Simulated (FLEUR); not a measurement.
Computed results, one entry a study.

**Collinear magnetic orders of MnAs with FLEUR**

It takes space group P6_3/mmc (No. 194, hexagonal). The conventional cell has a = 3.710 Å, b = 3.710 Å, c = 5.691 Å, α = 90.00°, β = 90.00°, γ = 120.00°. Mn has 6 As at 2.57 Å and 2 Mn at 2.85 Å nearest. Nearest to As lie 6 Mn at 2.57 Å. Farther neighbours are not listed.

```xyz
4
Lattice="3.7100 0.0000 0.0000 -1.8550 3.2130 0.0000 0.0000 0.0000 5.6910" Properties=species:S:1:pos:R:3 pbc="T T T"
Mn    0.0000    0.0000    0.0000
Mn    0.0000    0.0000    2.8455
As    0.0000    2.1420    1.4227
As    1.8550    1.0710    4.2683
```

```yaml
method: PBE; all-electron FLAPW, Dirac cores, scalar-relativistic bands
program: FLEUR MaX-R8.1
settings_of_one_run: kmax 3.6 1/bohr, gmax 10.8 1/bohr, muffin tin radii Mn: 2.37, As: 2.37 bohr, lmax Mn: [8, 6], As: [8, 6], hist occupations, smearing width 0.05 eV, mixer Anderson, mixing 0.05, max iterations 90, stop 2.00e-5 me/bohr³, collinear spin, 10×10×6 k-mesh, mesh matched on, starting moments 3.5 3.5 0 0 μB
cost: 6 runs, 13 min in all on 4 MPI ranks of Intel Xeon 6975P-C (Granite Rapids), shared host (the runs of this entry)
notes: The database entry behind the starting cell differs from later determinations by our own check (0.1 to 0.3 % short, probably kX units). The run is spin-polarised, with a total moment of 6.56 μB a cell. Only 6 starts were tried; other patterns of signs, canted and longer-period orders were not.
lowest_state_found: ferromagnetic (initial ferro ++)
largest_site_spin_moment: 3.35 μB
next_finished_state: antiferromagnetic, 41.2 meV a seeded atom higher
energy_gained_by_spin_polarisation: 913 meV a seeded atom
```

The lowest state found is ferromagnetic, reached from the start ferro ++, with moments up to 3.35 μB. The next finished state costs 41 meV a seeded atom.

[Logs and program files are shortened in this print: banners, set-up blocks, solver, clock and traceback lines can be left out without a mark of their own.]

[Logs are printed without paths, hosts, clocks, repeated set-up lines and the standing remarks that a program may print on its own settings, such as how far it seeks lower states.]

[Hosts, paths, dates, database ids (printed as entryN), source tags and the programs' standing remarks are cut or masked in the printed files.]

[Where a cell is said to come from a database of computed structures, the database is the Materials Project.]
